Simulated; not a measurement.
# O_i (6-fold void) in Li3VO4 (Pmn2_1), charge −1

How does the lattice of Li3VO4 (Pmn2_1) respond to O_i (6-fold void) at charge −1, and which states lie at the filling edge? The model is a cell of 64 host atoms with 1 O put in.

Calculated with an electronic-structure code; plane-wave PAW DFT, PBEsol; relaxation and single points of a defect supercell at fixed charge in a uniform background.

### Step 1. Set-up

The cell holds 65 atoms: 24 Li, 8 V and 33 O. Cell: a = 9.648 Å, b = 9.648 Å, c = 9.648 Å, α = 98.7°, β = 111.7°, γ = 118.7°. It derives from Li3VO4 (space group Pmn2_1). Nearest the centre at fractional (0.414, 0.165, 0.249): O65 at 0.00 Å, Li23 at 2.02 Å, O33 at 2.02 Å, O42 at 2.02 Å, Li5 at 2.03 Å, Li9 at 2.03 Å, O57 at 2.29 Å, O37 at 2.37 Å. The cell carries charge −1.

Known beforehand: the electronic dielectric constant, (3.25, 3.13, 3.33), and the static one, (6.65, 6.29, 7.70), from a response run on this crystal (DFPT, PBEsol) at that run's own cell.

The cell's shortest repeat is 9.6 Å.

The total moment is held at 1 μB.

### Step 2. Geometry, PBEsol

Each atom starts 0.05 Å or so off its site in a random direction: a symmetric start keeps its symmetry, and would miss off-centre moves and Jahn–Teller distortions. Forces are taken at one point at (¼, ¼, ¼). The cell holds 1 electron more than the neutral one, with a uniform background that keeps it neutral on the whole. The electron count is odd, so at least one spin is unpaired; this run locks the moment at 1 μB.

Input file qm1_M1.relax/input.yaml:

```yaml
crystal:
  lattice:
    - [-6.28601216, 5.41796067, 4.92165736]
    - [6.28601216, -5.41796067, 4.92165736]
    - [6.28601216, 5.41796067, -4.92165736]
  atoms:
    - { symbol: Li, position: [0.33914451, 0.12883353, 0.45779915] }
    - { symbol: Li, position: [0.33914451, 0.62883353, 0.95779915] }
    - { symbol: Li, position: [0.83914451, 0.12883353, 0.95779915] }
    - { symbol: Li, position: [0.83914451, 0.62883353, 0.45779915] }
    - { symbol: Li, position: [0.42103438, 0.38134536, 0.29220085] }
    - { symbol: Li, position: [0.42103438, 0.88134536, 0.79220085] }
    - { symbol: Li, position: [0.92103438, 0.38134536, 0.79220085] }
    - { symbol: Li, position: [0.92103438, 0.88134536, 0.29220085] }
    - { symbol: Li, position: [0.42103438, 0.12883353, 0.03968902] }
    - { symbol: Li, position: [0.42103438, 0.62883353, 0.53968902] }
    - { symbol: Li, position: [0.92103438, 0.12883353, 0.53968902] }
    - { symbol: Li, position: [0.92103438, 0.62883353, 0.03968902] }
    - { symbol: Li, position: [0.33914451, 0.38134536, 0.71031098] }
    - { symbol: Li, position: [0.33914451, 0.88134536, 0.21031098] }
    - { symbol: Li, position: [0.83914451, 0.38134536, 0.21031098] }
    - { symbol: Li, position: [0.83914451, 0.88134536, 0.71031098] }
    - { symbol: Li, position: [0.08861835, 0.25533765, 0.33328069] }
    - { symbol: Li, position: [0.08861835, 0.75533765, 0.83328069] }
    - { symbol: Li, position: [0.58861835, 0.25533765, 0.83328069] }
    - { symbol: Li, position: [0.58861835, 0.75533765, 0.33328069] }
    - { symbol: Li, position: [0.17205696, 0.25533765, 0.91671931] }
    - { symbol: Li, position: [0.17205696, 0.75533765, 0.41671931] }
    - { symbol: Li, position: [0.67205696, 0.25533765, 0.41671931] }
    - { symbol: Li, position: [0.67205696, 0.75533765, 0.91671931] }
    - { symbol: V, position: [0.08546854, 0.00052658, 0.08494196] }
    - { symbol: V, position: [0.08546854, 0.50052658, 0.58494196] }
    - { symbol: V, position: [0.58546854, 0.00052658, 0.58494196] }
    - { symbol: V, position: [0.58546854, 0.50052658, 0.08494196] }
    - { symbol: V, position: [0.16558462, 0.00052658, 0.66505804] }
    - { symbol: V, position: [0.16558462, 0.50052658, 0.16505804] }
    - { symbol: V, position: [0.66558462, 0.00052658, 0.16505804] }
    - { symbol: V, position: [0.66558462, 0.50052658, 0.66505804] }
    - { symbol: O, position: [0.21519257, 0.1676592, 0.27234663] }
    - { symbol: O, position: [0.21519257, 0.6676592, 0.77234663] }
    - { symbol: O, position: [0.71519257, 0.1676592, 0.77234663] }
    - { symbol: O, position: [0.71519257, 0.6676592, 0.27234663] }
    - { symbol: O, position: [0.41314872, 0.32682811, 0.08632061] }
    - { symbol: O, position: [0.41314872, 0.82682811, 0.58632061] }
    - { symbol: O, position: [0.91314872, 0.32682811, 0.58632061] }
    - { symbol: O, position: [0.91314872, 0.82682811, 0.08632061] }
    - { symbol: O, position: [0.21519257, 0.44284594, 0.54753337] }
    - { symbol: O, position: [0.21519257, 0.94284594, 0.04753337] }
    - { symbol: O, position: [0.71519257, 0.44284594, 0.04753337] }
    - { symbol: O, position: [0.71519257, 0.94284594, 0.54753337] }
    - { symbol: O, position: [0.14531257, 0.44284594, 0.97765337] }
    - { symbol: O, position: [0.14531257, 0.94284594, 0.47765337] }
    - { symbol: O, position: [0.64531257, 0.44284594, 0.47765337] }
    - { symbol: O, position: [0.64531257, 0.94284594, 0.97765337] }
    - { symbol: O, position: [0.14531257, 0.1676592, 0.70246663] }
    - { symbol: O, position: [0.14531257, 0.6676592, 0.20246663] }
    - { symbol: O, position: [0.64531257, 0.1676592, 0.20246663] }
    - { symbol: O, position: [0.64531257, 0.6676592, 0.70246663] }
    - { symbol: O, position: [0.37002561, 0.05452162, 0.81550399] }
    - { symbol: O, position: [0.37002561, 0.55452162, 0.31550399] }
    - { symbol: O, position: [0.87002561, 0.05452162, 0.31550399] }
    - { symbol: O, position: [0.87002561, 0.55452162, 0.81550399] }
    - { symbol: O, position: [0.48901763, 0.05452162, 0.43449601] }
    - { symbol: O, position: [0.48901763, 0.55452162, 0.93449601] }
    - { symbol: O, position: [0.98901763, 0.05452162, 0.93449601] }
    - { symbol: O, position: [0.98901763, 0.55452162, 0.43449601] }
    - { symbol: O, position: [0.49050749, 0.32682811, 0.66367939] }
    - { symbol: O, position: [0.49050749, 0.82682811, 0.16367939] }
    - { symbol: O, position: [0.99050749, 0.32682811, 0.16367939] }
    - { symbol: O, position: [0.99050749, 0.82682811, 0.66367939] }
    - { symbol: O, position: [0.414178, 0.165194, 0.248984] }
  host:
    repeats: [1, 1, 1]
    atoms:
      - { symbol: Li, position: [0.33914451, 0.12883353, 0.45779915] }
      - { symbol: Li, position: [0.33914451, 0.62883353, 0.95779915] }
      # ... 62 more atoms of the perfect host
total_charge: -1
basis:
  ecutwfc: 420
  xc_grid: 2
hamiltonian:
  xc: pbesol
kpoints:
  mp_grid: { grid: [1, 1, 1], shift: [0.25, 0.25, 0.25] }
magnetization:
  spin_polarized: true
  initial_magnetization: 1
  spin_locking: { lock_magnetization: hard }
scf:
  occupations: { method: fixed }
  max_iter: 60
output:
  forces: true
  charged_corrections:
    epsilon: [3.25, 3.13, 3.33]
    static_epsilon: [6.65, 6.29, 7.7]
    defect_position: [0.414178, 0.165194, 0.248984]
relax:
  f_tol: 0.02
  max_steps: 80
  random_displacement: { amplitude: 0.05, seed: 4524 }
checkpoint:
  write: "../qm1_M1.relax.run"
  compress: false
  write_wavefunctions: true
  write_every: 100000
```

The run is started by

```sh
$ dft run input.yaml --threads 4 --pin off --max-ram 7536MiB --backend cpu --events-out ev --progress --plain --runs-dir out
```

Numbers of over 12 decimals in the logs are rounded to 6 here.

Output:

```text
[... repeated set-up lines and file paths are left out, and long positions are rounded to six places ...]
Engine: dft, aarch64-unknown-linux-gnu
Pseudopotentials: kind: paw
Pseudopotential: Li, paw, valence charge 3, recommended cutoff 420 eV (normal), Li.paw
Pseudopotential: V, paw, valence charge 13, recommended cutoff 420 eV (normal), V.paw
Pseudopotential: O, paw, valence charge 6, recommended cutoff 420 eV (normal), O.paw
Functional definition: PBEsol
  exchange = pbesol_x
  correlation = pbesol_c
Crystal: 65 atoms, lattice volume = 670.475 Å³
Basis set: ecut = 420 eV, 13091 PW (Γ), exchange–correlation on 144×144×144 points (8 copies of the dense FFT grid, shifted against one another)
Bands: 253, of which v1, the nominal top of the filled ones, is band 188 counted from 1 (187 counted from 0)
Symmetry: 1 space group operations
k-points: 1
Non-local potential: Li, projectors of the file, l = 0: 3, l = 1: 2, l = 2: 1
Non-local potential: V, projectors of the file, l = 0: 3, l = 1: 2, l = 2: 3, l = 3: 1
Non-local potential: O, projectors of the file, l = 0: 2, l = 1: 2, l = 2: 1
PAW form: soft (Blöchl's): semilocal exchange-correlation on the pseudo side does not see the compensation charge
PAW frozen core: V, regenerated for the run's functional, and the local potential with it (the file was generated under x = pbe(κ = 0.804, μ = 0.219515), c = pbe(β = 0.066725))
PAW frozen core: O, regenerated for the run's functional, and the local potential with it (the file was generated under x = pbe(κ = 0.804, μ = 0.219515), c = pbe(β = 0.066725))
PAW one-centre angular grid: Li, 110 points (default); XC on 64 Gauss nodes
PAW one-centre angular grid: V, 590 points (default); XC on 64 Gauss nodes
PAW one-centre angular grid: O, 110 points (default); XC on 64 Gauss nodes
Initial density: superposition of atomic densities (chi_scale 0.1, normalization cell, long waves kept (reshape's long-wave potential 0.26 eV rms))
Starting moments: Σ|m| = 1 μB on 65 of 65 sites
Initial wavefunctions: pseudopotential atomic-orbital guess
Functional: x = pbesol(κ = 0.804, μ = 0.123457), c = pbesol(β = 0.046)
SCF iter   1: F=—  HF=-46535.935125 eV  |F-HF|=—  |Δ(HF+E_count)|=         —  Δρ=8.14e-2 (↑8.14e-2 ↓7.74e-2)  dr2=3.16e2  dr2_m=4.44e-1  M=1.000 μB ∫|m|=1.034 μB  β_m=0.30  ethr=3.10e-3  ⟨swp⟩=4.0  Hψ=1278  notcnv=0  defer=108
preconditioner: auto → Resta (q_TF=auto, 2.476 Å⁻¹)  ε∞=5.1  [insulator: Δε(μ)=0.030 eV  Ē_g=11.519 eV  n_scr=170 (ndim 8)  ℏωp=23.3 eV  f_vac=0.000  ε∞_Penn≈5.1]
spin=Collinear: Resta preconditioning applied to the charge; magnetization (m = ρ↑ − ρ↓) channel mixes plain (no charge-response kernel on spin).
SCF iter   2: F=—  HF=-46538.018459 eV  |F-HF|=—  |Δ(HF+E_count)|=    2.08e0  Δρ=5.56e-2 (↑5.46e-2 ↓5.56e-2)  dr2=1.00e2  dr2_m=4.45e-1  M=1.000 μB ∫|m|=1.058 μB  β_m=0.25  ethr=3.10e-3  ⟨swp⟩=3.0  Hψ=1183  notcnv=0  defer=124
SCF iter   3: F=—  HF=-46524.769142 eV  |F-HF|=—  |Δ(HF+E_count)|=    1.32e1  Δρ=3.39e-2 (↑3.39e-2 ↓2.95e-2)  dr2=2.95e1  dr2_m=5.94e-1  M=1.000 μB ∫|m|=1.095 μB  β_m=0.30  ethr=3.10e-3  ⟨swp⟩=2.5  Hψ=907  notcnv=0  defer=112
SCF iter   4: F=—  HF=-46521.644419 eV  |F-HF|=—  |Δ(HF+E_count)|=    3.12e0  Δρ=2.51e-2 (↑2.14e-2 ↓2.51e-2)  dr2=1.22e1  dr2_m=5.44e-1  M=1.000 μB ∫|m|=1.134 μB  β_m=0.45  ethr=3.10e-3  ⟨swp⟩=2.5  Hψ=898  notcnv=0  defer=117
SCF iter   5: F=—  HF=-46526.421723 eV  |F-HF|=—  |Δ(HF+E_count)|=    4.78e0  Δρ=7.96e-2 (↑7.96e-2 ↓6.37e-2)  dr2=2.56e2  dr2_m=1.53e0  M=1.000 μB ∫|m|=1.332 μB  β_m=0.47  ethr=3.10e-3  ⟨swp⟩=2.5  Hψ=844  notcnv=0  defer=123  recentre
SCF iter   6: F=—  HF=-46521.427317 eV  |F-HF|=—  |Δ(HF+E_count)|=    4.99e0  Δρ=1.69e-2 (↑1.41e-2 ↓1.69e-2)  dr2=7.44e0  dr2_m=1.49e-1  M=1.000 μB ∫|m|=1.364 μB  β_m=0.36  ethr=3.10e-3  ⟨swp⟩=2.0  Hψ=901  notcnv=0  defer=113
SCF iter   7: F=—  HF=-46520.920762 eV  |F-HF|=—  |Δ(HF+E_count)|=   5.07e-1  Δρ=9.54e-3 (↑8.08e-3 ↓9.54e-3)  dr2=3.33e0  dr2_m=8.68e-2  M=1.000 μB ∫|m|=1.298 μB  β_m=0.54  ethr=1.98e-3  ⟨swp⟩=2.0  Hψ=542  notcnv=0  defer=112
SCF iter   8: F=—  HF=-46520.707484 eV  |F-HF|=—  |Δ(HF+E_count)|=   2.13e-1  Δρ=6.98e-3 (↑6.98e-3 ↓5.79e-3)  dr2=2.19e0  dr2_m=2.12e-2  M=1.000 μB ∫|m|=1.248 μB  β_m=0.51  ethr=8.88e-4  ⟨swp⟩=2.0  Hψ=412  notcnv=0  defer=117
SCF iter   9: F=—  HF=-46520.537746 eV  |F-HF|=—  |Δ(HF+E_count)|=   1.70e-1  Δρ=5.03e-3 (↑5.03e-3 ↓4.25e-3)  dr2=1.25e0  dr2_m=9.89e-3  M=1.000 μB ∫|m|=1.232 μB  β_m=0.43  ethr=5.83e-4  ⟨swp⟩=2.0  Hψ=530  notcnv=0  defer=123
SCF iter  10: F=—  HF=-46520.470051 eV  |F-HF|=—  |Δ(HF+E_count)|=   6.77e-2  Δρ=4.47e-3 (↑4.47e-3 ↓3.21e-3)  dr2=9.11e-1  dr2_m=7.39e-3  M=1.000 μB ∫|m|=1.223 μB  β_m=0.40  ethr=3.33e-4  ⟨swp⟩=2.0  Hψ=400  notcnv=0  defer=120
SCF iter  11: F=—  HF=-46520.379949 eV  |F-HF|=—  |Δ(HF+E_count)|=   9.01e-2  Δρ=3.31e-3 (↑3.31e-3 ↓2.29e-3)  dr2=5.07e-1  dr2_m=5.03e-3  M=1.000 μB ∫|m|=1.221 μB  β_m=0.41  ethr=2.43e-4  ⟨swp⟩=3.0  Hψ=399  notcnv=0  defer=122
SCF iter  12: F=—  HF=-46520.286725 eV  |F-HF|=—  |Δ(HF+E_count)|=   9.32e-2  Δρ=1.70e-3 (↑1.70e-3 ↓1.34e-3)  dr2=1.07e-1  dr2_m=3.57e-3  M=1.000 μB ∫|m|=1.264 μB  β_m=0.41  ethr=1.35e-4  ⟨swp⟩=3.0  Hψ=549  notcnv=0  defer=125
SCF iter  13: F=—  HF=-46520.371684 eV  |F-HF|=—  |Δ(HF+E_count)|=   8.50e-2  Δρ=2.86e-2 (↑6.93e-4 ↓2.86e-2)  dr2=9.12e0  dr2_m=1.27e0  M=1.000 μB ∫|m|=3.042 μB  β_m=0.34  ethr=2.84e-5  ⟨swp⟩=3.0  Hψ=710  notcnv=0  defer=127  recentre
SCF iter  14: F=—  HF=-46520.325021 eV  |F-HF|=—  |Δ(HF+E_count)|=   4.67e-2  Δρ=2.80e-2 (↑7.20e-4 ↓2.80e-2)  dr2=8.61e0  dr2_m=1.23e0  M=1.000 μB ∫|m|=3.021 μB  β_m=0.23  ethr=2.84e-5  ⟨swp⟩=2.0  Hψ=526  notcnv=0  defer=122
SCF iter  15: F=—  HF=-46520.323417 eV  |F-HF|=—  |Δ(HF+E_count)|=   1.60e-3  Δρ=2.81e-2 (↑6.37e-4 ↓2.81e-2)  dr2=8.61e0  dr2_m=1.24e0  M=1.000 μB ∫|m|=3.015 μB  β_m=0.12  ethr=2.84e-5  ⟨swp⟩=2.0  Hψ=396  notcnv=0  defer=120
SCF iter  16: F=—  HF=-46520.295005 eV  |F-HF|=—  |Δ(HF+E_count)|=   2.84e-2  Δρ=2.57e-2 (↑7.83e-4 ↓2.57e-2)  dr2=7.29e0  dr2_m=1.04e0  M=1.000 μB ∫|m|=2.918 μB  β_m=0.08  ethr=2.84e-5  ⟨swp⟩=2.0  Hψ=400  notcnv=0  defer=122
SCF iter  17: F=—  HF=-46520.312676 eV  |F-HF|=—  |Δ(HF+E_count)|=   1.77e-2  Δρ=2.73e-2 (↑7.88e-4 ↓2.73e-2)  dr2=8.25e0  dr2_m=1.17e0  M=1.000 μB ∫|m|=3.003 μB  β_m=0.02  ethr=2.84e-5  ⟨swp⟩=1.0  Hψ=391  notcnv=0  defer=115
SCF iter  18: F=—  HF=-46520.291246 eV  |F-HF|=—  |Δ(HF+E_count)|=   2.14e-2  Δρ=2.46e-2 (↑5.59e-4 ↓2.46e-2)  dr2=6.74e0  dr2_m=9.43e-1  M=1.000 μB ∫|m|=2.861 μB  β_m=0.01  ethr=2.84e-5  ⟨swp⟩=2.0  Hψ=397  notcnv=0  defer=119
[...]
relax step  12: F+E_penalty+E_count = -46524.39938851 eV  Δ(F+E_penalty+E_count) = +6.642e-3 eV  max|allowed force component| = 2.696e-1 eV/Å  Δτ_max = 0.0500 Å  (9 SCF iters, dr2 threshold 8.85e-7 eV, rejected (line search))
relax step  13: F+E_penalty+E_count = -46524.40752566 eV  Δ(F+E_penalty+E_count) = -1.495e-3 eV  max|allowed force component| = 2.579e-2 eV/Å  Δτ_max = 0.0198 Å  (10 SCF iters, accepted)
relax step  14: F+E_penalty+E_count = -46524.40697191 eV  Δ(F+E_penalty+E_count) = +5.538e-4 eV  max|allowed force component| = 6.136e-2 eV/Å  Δτ_max = 0.0193 Å  (9 SCF iters, rejected (line search))
relax step  15: F+E_penalty+E_count = -46524.40780133 eV  Δ(F+E_penalty+E_count) = -2.757e-4 eV  max|allowed force component| = 2.242e-2 eV/Å  Δτ_max = 0.0097 Å  (9 SCF iters, accepted)
SCF iter   1: F=—  HF=-46524.407901 eV  |F-HF|=—  |Δ(HF+E_count)|=         —  Δρ=4.20e-4 (↑2.20e-4 ↓4.20e-4)  dr2=6.68e-4  dr2_m=4.27e-4  M=1.000 μB ∫|m|=1.122 μB  β_m=0.30  ethr=2.55e-6  ⟨swp⟩=4.0  Hψ=901  notcnv=0  defer=127
SCF iter   2: F=—  HF=-46524.407947 eV  |F-HF|=—  |Δ(HF+E_count)|=   4.62e-5  Δρ=2.95e-4 (↑1.52e-4 ↓2.95e-4)  dr2=2.30e-4  dr2_m=2.27e-4  M=1.000 μB ∫|m|=1.122 μB  β_m=0.55  ethr=1.78e-7  ⟨swp⟩=1.5  Hψ=622  notcnv=0  defer=110
SCF iter   3: F=—  HF=-46524.408086 eV  |F-HF|=—  |Δ(HF+E_count)|=   1.40e-4  Δρ=1.03e-4 (↑7.83e-5 ↓1.03e-4)  dr2=1.62e-4  dr2_m=1.74e-5  M=1.000 μB ∫|m|=1.122 μB  β_m=0.51  ethr=6.14e-8  ⟨swp⟩=2.0  Hψ=689  notcnv=0  defer=110
SCF iter   4: F=—  HF=-46524.408166 eV  |F-HF|=—  |Δ(HF+E_count)|=   7.94e-5  Δρ=2.97e-5 (↑2.77e-5 ↓2.97e-5)  dr2=2.41e-5  dr2_m=2.93e-7  M=1.000 μB ∫|m|=1.122 μB  β_m=0.44  ethr=4.32e-8  ⟨swp⟩=2.0  Hψ=627  notcnv=0  defer=110
SCF iter   5: F=—  HF=-46524.407888 eV  |F-HF|=—  |Δ(HF+E_count)|=   2.78e-4  Δρ=1.31e-5 (↑9.77e-6 ↓1.31e-5)  dr2=2.68e-6  dr2_m=1.22e-7  M=1.000 μB ∫|m|=1.122 μB  β_m=0.65  ethr=6.43e-9  ⟨swp⟩=2.0  Hψ=592  notcnv=0  defer=110
SCF iter   6: F=—  HF=-46524.407889 eV  |F-HF|=—  |Δ(HF+E_count)|=   5.88e-7  Δρ=1.01e-5 (↑6.53e-6 ↓1.01e-5)  dr2=1.91e-6  dr2_m=5.34e-8  M=1.000 μB ∫|m|=1.122 μB  β_m=0.54  ethr=7.15e-10  ⟨swp⟩=2.0  Hψ=721  notcnv=0  defer=110
SCF iter   7: F=—  HF=-46524.407888 eV  |F-HF|=—  |Δ(HF+E_count)|=   1.68e-7  Δρ=2.15e-6 (↑2.07e-6 ↓2.15e-6)  dr2=1.06e-7  dr2_m=6.82e-9  M=1.000 μB ∫|m|=1.122 μB  β_m=0.65  ethr=5.08e-10  ⟨swp⟩=2.0  Hψ=628  notcnv=0  defer=110
SCF iter   8: F=-46524.407889 eV  HF=-46524.407889 eV  |F-HF|=3.26e-9  |Δ(HF+E_count)|=   3.59e-8  Δρ=9.07e-7 (↑9.07e-7 ↓8.93e-7)  dr2=2.09e-8  dr2_m=8.62e-10  M=1.000 μB ∫|m|=1.122 μB  ethr=2.67e-11  ⟨swp⟩=3.0  Hψ=1210  notcnv=0
SCF 16 converged in 8 iterations: F = -46524.407889 eV  dr2 = 2.09e-8
relax step  16: F+E_penalty+E_count = -46524.40788850 eV  Δ(F+E_penalty+E_count) = -8.717e-5 eV  max|allowed force component| = 1.153e-2 eV/Å  Δτ_max = 0.0125 Å  (8 SCF iters, accepted)
NSCF: frozen V_eff on 1 k-points
the band table was solved once a step of the walk had ended and its energy, with any forces and stress, was formed, with the checks that follow a solve (2084 applications of the Hamiltonian). They found nothing against the state; [...]
SCF converged after 8 iterations
Stability checked in part: among states of this total moment the steps that led to this state did not find it unstable. No probe was made; neither looks for a lower state of another moment (fixed_total_moment; see scf.lower_state_search)
Magnetization: 1.0000 μB (188.0000 up, 187.0000 down)
Absolute magnetization: 1.1269 μB (∫|ρ↑−ρ↓|, with the PAW one-centre terms)
Spin contamination: 0.0047 ħ² per cell (⟨S²⟩ above its minimum at these occupations)
Per-site moments (μB) at R_I (Å): [(0.000504843, 0.816557), (4.442380716918214e-6, 0.801773), (1.4853020602026919e-5, 0.793700), [... 62 left out ...]
Free energy (F): -46524.407889 eV
Harris-Foulkes:  -46524.407889 eV  (|F-HF|=3.26e-9)
Internal energy: -46524.407889 eV  (E = F + TS)
E sigma→0 (E₀):  -46524.407889 eV
Fermi energy:    4.489226 (↑ 4.489226, ↓ 4.082505) eV
--- Per-component energies (eV) ---
  E_band       = -4894.971516
  E_kinetic    = 9023.353139
  E_local      = -29278.595467  (includes V_loc(G=0)·N_el)
  E_nonlocal   = 411.755185
  E_hartree    = 11356.608966
  E_xc         = -3715.013969
  E_vxc        = -4760.208520  (∫ρ·V_xc dr)
  E_paw        = -14168.978383  (= ΣΔE_a)
  E_vpaw       = -3004.579180  (= ΣTr[D̂ρ^β])
  E_aug_tail   = 0.083726  (compensation charges beyond the density's cutoff)
  E_ewald      = -20155.983020
  E_core_change = 2.361934  (= ΣΔE_core)
  E_smearing   = -0.000000  (= −TS)
  E_closure    = 0.000000  (closes the sum)
  E_deformation_potential = -15.166494  (in the stress; not in F)
  Σ components = -46524.407889   (vs F -46524.407889, Δ=0.00e0)
--- Forces (eV/Å), atoms counted from 1 ---
  atom   1  Li    -0.00044119    -0.00008650     0.00025237
  atom   2  Li    -0.00030910    -0.00013792     0.00125999
  [... 2 atoms left out ...]
  atom   5  Li     0.00031620     0.00016114    -0.00240457
  [... 3 atoms left out ...]
  atom   9  Li    -0.00306628     0.00080418     0.00177279
  [... 4 atoms left out ...]
  atom  14  Li    -0.00188596     0.00108488     0.00017032
  [... 8 atoms left out ...]
  atom  23  Li    -0.00057741     0.00134607    -0.00238909
  [... 9 atoms left out ...]
  atom  33  O     -0.00014013    -0.00156994     0.00566361
  [... 3 atoms left out ...]
  atom  37  O      0.00144652     0.00046439    -0.00242939
  [... 4 atoms left out ...]
  atom  42  O     -0.00686900    -0.00016091     0.00106797
  [... 14 atoms left out ...]
  atom  57  O     -0.00040977     0.00026283    -0.00008832
  [... 7 atoms left out ...]
  atom  65  O      0.00087026    -0.00152044     0.00378179
  max |Σ_I F_I| component: 1.31e-5 eV/Å
--- Charged-cell corrections in eV (Makov–Payne, q = -1.000 e, ε = [6.650, 6.290, 7.700]) ---
  F (periodic)     = -46524.407889  (uncorrected; the corrections below are reported, never added to it)
  E_corr1          = +0.345639  (monopole, q²α_M/2ε̄L, of the cell on which ε is isotropic)
  F Makov-Payne    = -46524.062249  (F + E_corr1; no measured alignment; for a localised charge, not one spread in a band: unchecked)
  no potential alignment in this run, which stands beside a crystal: run the host's input off dft write-host-input, and read the two finished runs by dft place-levels (neither reads a slab, a wire or a sheet, whose cell leaves a vacuum)
--- Band table (eV) ---
  k-point 0 ↑: bands = ["-59.6965", "-59.6936", "-59.6776", "-59.6612", [... 245 left out ...] "13.8741", "13.9190", "14.0547", "14.1386"]
  k-point 0 ↓: bands = ["-59.6966", "-59.6936", "-59.6747", "-59.6616", [... 245 left out ...] "13.8827", "13.9293", "14.0579", "14.1438"]
--- Relaxed structure (16 steps of the walk, 12 accepted, 0 SCFs on fresh bases) ---
  F+E_penalty+E_count = -46524.40788850 eV   max|allowed force component| = 1.153e-2 eV/Å
  atoms:
    - { symbol: Li, position: [0.337764, 0.129754, 0.444238] }
    - { symbol: Li, position: [0.341016, 0.633058, 0.959145] }
    [... 2 atoms left out ...]
    - { symbol: Li, position: [0.406989, 0.361144, 0.283574] }
    [... 3 atoms left out ...]
    - { symbol: Li, position: [0.412236, 0.126313, 0.046187] }
    [... 4 atoms left out ...]
    - { symbol: Li, position: [0.336947, 0.891852, 0.210711] }
    [... 8 atoms left out ...]
    - { symbol: Li, position: [0.640304, 0.238806, 0.396098] }
    [... 9 atoms left out ...]
    - { symbol: O, position: [0.179967, 0.172257, 0.281030] }
    [... 3 atoms left out ...]
    - { symbol: O, position: [0.419224, 0.339711, 0.079737] }
    [... 4 atoms left out ...]
    - { symbol: O, position: [0.171687, 0.892924, 0.009395] }
    [... 14 atoms left out ...]
    - { symbol: O, position: [0.501434, 0.050586, 0.455269] }
    [... 7 atoms left out ...]
    - { symbol: O, position: [0.353775, 0.109399, 0.219875] }
```

Elapsed: 4.1 min, on 4 threads of Arm Neoverse V2, shared host; peak memory 2.2 GiB; 16 min of CPU time.

(Continued in part 2 of 2.)

[Logs are printed without paths, hosts, clocks, repeated set-up lines and the standing remarks that a program may print on its own settings, such as how far it seeks lower states.]

[Hosts, paths, dates, database ids (printed as entryN), source tags and the programs' standing remarks are cut or masked in the printed files.]

[A defect's name tells the site on which it was built; relaxed atoms can leave that site.]

[For some hosts the program warned that the k-mesh of the response run may be too coarse for force constants and the static dielectric constant; such warnings are not shown here.]
